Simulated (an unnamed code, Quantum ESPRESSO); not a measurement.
The system is BN, space group P6_3mc.

```xyz
4
Lattice="2.5520 0.0000 0.0000 -1.2760 2.2101 0.0000 0.0000 0.0000 4.2201" Properties=species:S:1:pos:R:3 pbc="T T T"
B     1.2760    0.7367    4.2192
B     0.0000    1.4734    2.1092
N     1.2760    0.7367    2.6384
N     0.0000    1.4734    0.5284
```

Method: DFT PBE, scalar-relativistic, plane waves, PAW (unnamed code). Run with cutoff 420 eV, 9×9×6 k-mesh, fixed occupations.

**Question.** Predict the Born charge (rows field, columns displacement).

Neutrality makes the Born charges add up to zero. The most electronegative element, N, alone carries negative charge. Symmetry leaves 2 kinds of site among the 4 atoms, and equivalent atoms share their principal values. Mean Born charge (rows field, columns displacement): B1 1.88, N3 -1.88 e.

Born charge (rows field, columns displacement) (e), principal values of the symmetric part by kind of site:

```
atom  atoms with these values    low  middle   high   mean
  B1                        2   1.85    1.85   1.95   1.88
  N3                        2  -1.95   -1.85  -1.85  -1.88
```

In full for N3:

```
-1.85  0.00  0.00
 0.00 -1.85  0.00
 0.00  0.00 -1.95
```

Measured cost: 1.7 min on 4 threads of Arm Neoverse V2, shared host (unnamed code, DFPT phonons and Raman tensors, PBE, BN, 4 atoms, k-mesh 9×9×6, cutoff 420 eV).

[Host names and launcher messages were left out of these logs when they were recorded.]

[Logs are printed without paths, hosts, clocks, repeated set-up lines and the standing remarks that a program may print on its own settings, such as how far it seeks lower states.]

[Hosts, paths, dates, database ids (printed as entryN), source tags and the programs' standing remarks are cut or masked in the printed files.]

[This study's Quantum ESPRESSO runs used version 7.5.]
